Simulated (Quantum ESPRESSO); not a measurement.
# NiH2O2: parallel moments in the primitive cell, part 2 of 2

Does NiH2O2 keep a moment from a parallel start?

Quantum ESPRESSO 7.5; LDA; plane waves with GBRV 1.5 LDA potentials, no spin-orbit coupling.

So far, absolute magnetization (μB): step 2 (run 1 (ferro +)) 2.04.

## (3) Run 2, typed as no spin polarisation

The input, pw.in:

```
&CONTROL
  calculation = 'scf'
  prefix = 'pwscf'
  outdir = './tmp'
  pseudo_dir = './pseudo'
  disk_io = 'nowf'
  tprnfor = .true.
  tstress = .true.
/
&SYSTEM
  ibrav = 0
  nat = 5
  ntyp = 3
  ecutwfc = 40
  ecutrho = 280
  nbnd = 25
  occupations = 'smearing'
  smearing = 'fd'
  degauss = 0.00734986
/
&ELECTRONS
  conv_thr = 1d-08
  electron_maxstep = 150
  mixing_beta = 0.3
/
ATOMIC_SPECIES
Ni     58.6934 ni_lda_v1.4.uspp.F.UPF
H       1.0080 h_lda_v1.4.uspp.F.UPF
O      15.9990 o_lda_v1.2.uspp.F.UPF
CELL_PARAMETERS angstrom
   3.1440884611    0.0000000000    0.0000000000
   1.5716577583    2.7264415580    0.0000000000
   0.4656551260    0.2418365762    6.6999832008
ATOMIC_POSITIONS crystal
Ni      0.1120860000    0.8881685000    0.9999980000
H       0.7573970000    0.5244990000    0.2969675000
H       0.4717120000    0.2460020000    0.7029980000
O       0.7626510000    0.5423005000    0.1526020000
O       0.4596770000    0.2355080000    0.8474340000
K_POINTS automatic
6 6 6 0 0 0
```

Command:

```bash
OMP_NUM_THREADS=1 mpirun -n 2 pw.x -nk 2 -in pw.in > pw.out
```

The program printed:

```text
[banner, memory and clock lines left out]
Program PWSCF v.7.5 starts

     bravais-lattice index     =            0
     lattice parameter (alat)  =       5.9415  a.u.
     unit-cell volume          =     387.5799 (a.u.)^3
     number of atoms/cell      =            5
     number of atomic types    =            3
     number of electrons       =        32.00
     number of Kohn-Sham states=           25
     kinetic-energy cutoff     =      40.0000  Ry
     charge density cutoff     =     280.0000  Ry
     scf convergence threshold =      1.0E-08
     mixing beta               =       0.3000
     number of iterations used =            8  plain     mixing
     Exchange-correlation= SLA  PZ   NOGX NOGC
                           (   1   1   0   0   0   0   0)

     celldm(1)=   5.941466  celldm(2)=   0.000000  celldm(3)=   0.000000
     celldm(4)=   0.000000  celldm(5)=   0.000000  celldm(6)=   0.000000

     crystal axes: (cart. coord. in units of alat)
               a(1) = (   1.000000   0.000000   0.000000 )
               a(2) = (   0.499877   0.867164   0.000000 )
               a(3) = (   0.148105   0.076918   2.130978 )

     reciprocal axes: (cart. coord. in units 2 pi/alat)
               b(1) = (  1.000000 -0.576450 -0.048694 )
               b(2) = (  0.000000  1.153184 -0.041624 )
               b(3) = (  0.000000  0.000000  0.469268 )

     PseudoPot. # 1 for Ni read from file:
     ni_lda_v1.4.uspp.F.UPF
     Pseudo is Ultrasoft + core correction, Zval = 18.0

     PseudoPot. # 2 for H  read from file:
     h_lda_v1.4.uspp.F.UPF
     Pseudo is Ultrasoft, Zval =  1.0

     PseudoPot. # 3 for O  read from file:
     o_lda_v1.2.uspp.F.UPF
     Pseudo is Ultrasoft + core correction, Zval =  6.0

     atomic species   valence    mass     pseudopotential
     Ni               18.00    58.69340     Ni( 1.00)
     H                 1.00     1.00800     H ( 1.00)
     O                 6.00    15.99900     O ( 1.00)

     No symmetry found

   Cartesian axes

     site n.     atom                  positions (alat units)
         1        Ni     tau(   1) = (   0.7041657   0.8471058   2.1309737  )
         2        H      tau(   2) = (   1.0635644   0.4776690   0.6328312  )
         3        H      tau(   3) = (   0.6988003   0.2673973   1.4980732  )
         4        O      tau(   4) = (   1.0563357   0.4820015   0.3251915  )
         5        O      tau(   5) = (   0.7029112   0.2694070   1.8058632  )

     number of k points=   112  Fermi-Dirac smearing, width (Ry)=  0.0073

     Number of k-points >= 100: set verbosity='high' to print them.

     Dense  grid:    30657 G-vectors     FFT dimensions: (  32,  32,  72)

     Smooth grid:    13203 G-vectors     FFT dimensions: (  24,  24,  54)

     Check: negative core charge=   -0.000007

     Initial potential from superposition of free atoms

     starting charge      30.0000, renormalised to      32.0000
     Starting wfcs are   23 randomized atomic wfcs +    2 random wfcs

     Self-consistent Calculation

     iteration #  1     ecut=    40.00 Ry     beta= 0.30
     Davidson diagonalization with overlap
     ethr =  1.00E-02,  avg # of iterations =  6.1

     total energy              =    -393.58015638 Ry
     estimated scf accuracy    <      41.96529490 Ry

     iteration #  2     ecut=    40.00 Ry     beta= 0.30
     Davidson diagonalization with overlap
     ethr =  1.00E-02,  avg # of iterations =  3.0

     total energy              =    -410.30943278 Ry
     estimated scf accuracy    <      24.49132531 Ry

     [... further iterations left out ...]

     iteration # 16     ecut=    40.00 Ry     beta= 0.30
     Davidson diagonalization with overlap
     ethr =  1.92E-09,  avg # of iterations =  1.0

     total energy              =    -409.99988329 Ry
     estimated scf accuracy    <       0.00000003 Ry

     iteration # 17     ecut=    40.00 Ry     beta= 0.30
     Davidson diagonalization with overlap
     ethr =  7.89E-11,  avg # of iterations =  1.0

     End of self-consistent calculation

     Number of k-points >= 100: set verbosity='high' to print the bands.

     the Fermi energy is     4.1193 ev

!    total energy              =    -409.99988329 Ry
     estimated scf accuracy    <          4.3E-10 Ry
     smearing contrib. (-TS)   =      -0.01125965 Ry
     internal energy E=F+TS    =    -409.98862364 Ry

     The total energy is F=E-TS. E is the sum of the following terms:
     one-electron contribution =    -533.96763934 Ry
     hartree contribution      =     276.54992524 Ry
     xc contribution           =     -50.59028015 Ry
     ewald contribution        =    -101.98062940 Ry

     convergence has been achieved in  17 iterations

     Forces acting on atoms (cartesian axes, Ry/au):

     atom    1 type  1   force =    -0.00067388    0.00088371    0.00001737
     atom    2 type  2   force =     0.00037508    0.00005869    0.04326995
     atom    3 type  2   force =    -0.00035645   -0.00013823   -0.04279966
     atom    4 type  3   force =     0.00012353   -0.00043615   -0.09401900
     atom    5 type  3   force =     0.00053172   -0.00036802    0.09353135

     Total force =     0.145924     Total SCF correction =     0.000071

     Computing stress (Cartesian axis) and pressure

          total   stress  (Ry/bohr**3)                   (kbar)     P=      -78.34
  -0.00067201  -0.00000825   0.00000214          -98.86       -1.21        0.31
  -0.00000825  -0.00067751  -0.00000010           -1.21      -99.66       -0.01
   0.00000214  -0.00000010  -0.00024805            0.31       -0.01      -36.49
```

Run time: 1.7 min. Hardware: 2 MPI ranks of AMD EPYC 7571, shared host; peak memory 0.28 GiB; 3.3 min of CPU time.

Read from the output:

| Property | Result |
| --- | --- |
| smearing term TS | 0.1532 eV |
| pressure | -7.834 GPa |
| final state | non-magnetic (no spin polarisation) |

## (4) What a mistake does

One input was spoiled on purpose, to see how the program answers.

Changes to pw.in since step 3:

```diff
@@ -15,3 +15,3 @@
   ecutrho = 280
-  nbnd = 25
+  nbnd = 26
   occupations = 'smearing'
@@ -19,2 +19,6 @@
   degauss = 0.00734986
+  nspin = 2
+  starting_magnetization(1) = 0.1111
+  starting_magnetization(2) = 0
+  starting_magnetization(3) = 0
 /
@@ -22,3 +26,3 @@
   conv_thr = 1d-08
-  electron_maxstep = 150
+  electron_maxstep = 4
   mixing_beta = 0.3
```

The program printed:

```text
     [... lines left out ...]
Program PWSCF v.7.5 starts
     [... lines left out ...]
     number of atoms/cell      =            5
     [... lines left out ...]
     number of electrons       =        32.00
     number of Kohn-Sham states=           26
     kinetic-energy cutoff     =      40.0000  Ry
     charge density cutoff     =     280.0000  Ry
     scf convergence threshold =      1.0E-08
     [... lines left out ...]
     No symmetry found
     [... lines left out ...]
     number of k points=   112  Fermi-Dirac smearing, width (Ry)=  0.0073
     [... lines left out ...]
     iteration #  4     ecut=    40.00 Ry     beta= 0.30
     [... lines left out ...]
     estimated scf accuracy    <       0.50393316 Ry
     total magnetization       =     1.52 Bohr mag/cell
     absolute magnetization    =     1.52 Bohr mag/cell
     [... lines left out ...]
     convergence NOT achieved after   4 iterations: stopping
[key lines of the parts left out:]
total energy              =    -410.19871812 Ry
```

Elapsed: 55 s, on 2 MPI ranks; peak memory 0.38 GiB.

Residual by cycle:

cycle, log10 residual and a bar from the least value:
```
        1        2.7 ##############################
        2        2.5 ##########################
        3        1.9 #################
        4        0.8
```

No converged result was reached; the numbers in the log don't describe the system.

After 4 cycles the residual stands at 6.9. The cap of 4 cycles in the input ended the loop.

The fault put into the input: too few SCF iterations.

## (5) The states side by side

An order is kept where moments of 0.15 μB or more survive with the typed signs; meshes match where a doubled cell samples the same k points as the first cell.

Orders:

```tsv
start	final state	typed order kept	energy over the lowest (meV a seeded atom)	largest site moment (μB)	net moment (μB a cell of the first run)	mesh matched	CPU time (s)
ferro +	ferromagnetic	yes	0	1.56	1.999	yes	377.8
no spin polarisation	non-magnetic	-	396.6	0	0	yes	199.4
```

## (6) What came out

```json
{
  "state found": "ferromagnetic (from ferro +)",
  "largest site moment": "1.56 μB",
  "state without moments": "397 meV a seeded atom higher"
}
```

What this shows: No opposed start was run, so this says nothing of the order that the crystal takes. Energies are free energies at an electronic temperature of 1160 K, which lowers moments and differences where the moments are itinerant. No Hubbard term acts here. In such compounds local and semilocal functionals without one often delocalise the d electrons, and can shrink or lose moments and miss the size, sign and order of the couplings.

[Logs and program files are shortened in this print: banners, set-up blocks, solver, clock and traceback lines can be left out without a mark of their own.]

[Logs are printed without paths, hosts, clocks, repeated set-up lines and the standing remarks that a program may print on its own settings, such as how far it seeks lower states.]

[Hosts, paths, dates, database ids (printed as entryN), source tags and the programs' standing remarks are cut or masked in the printed files.]

[Where a cell is said to come from a database of computed structures, the database is the Materials Project.]
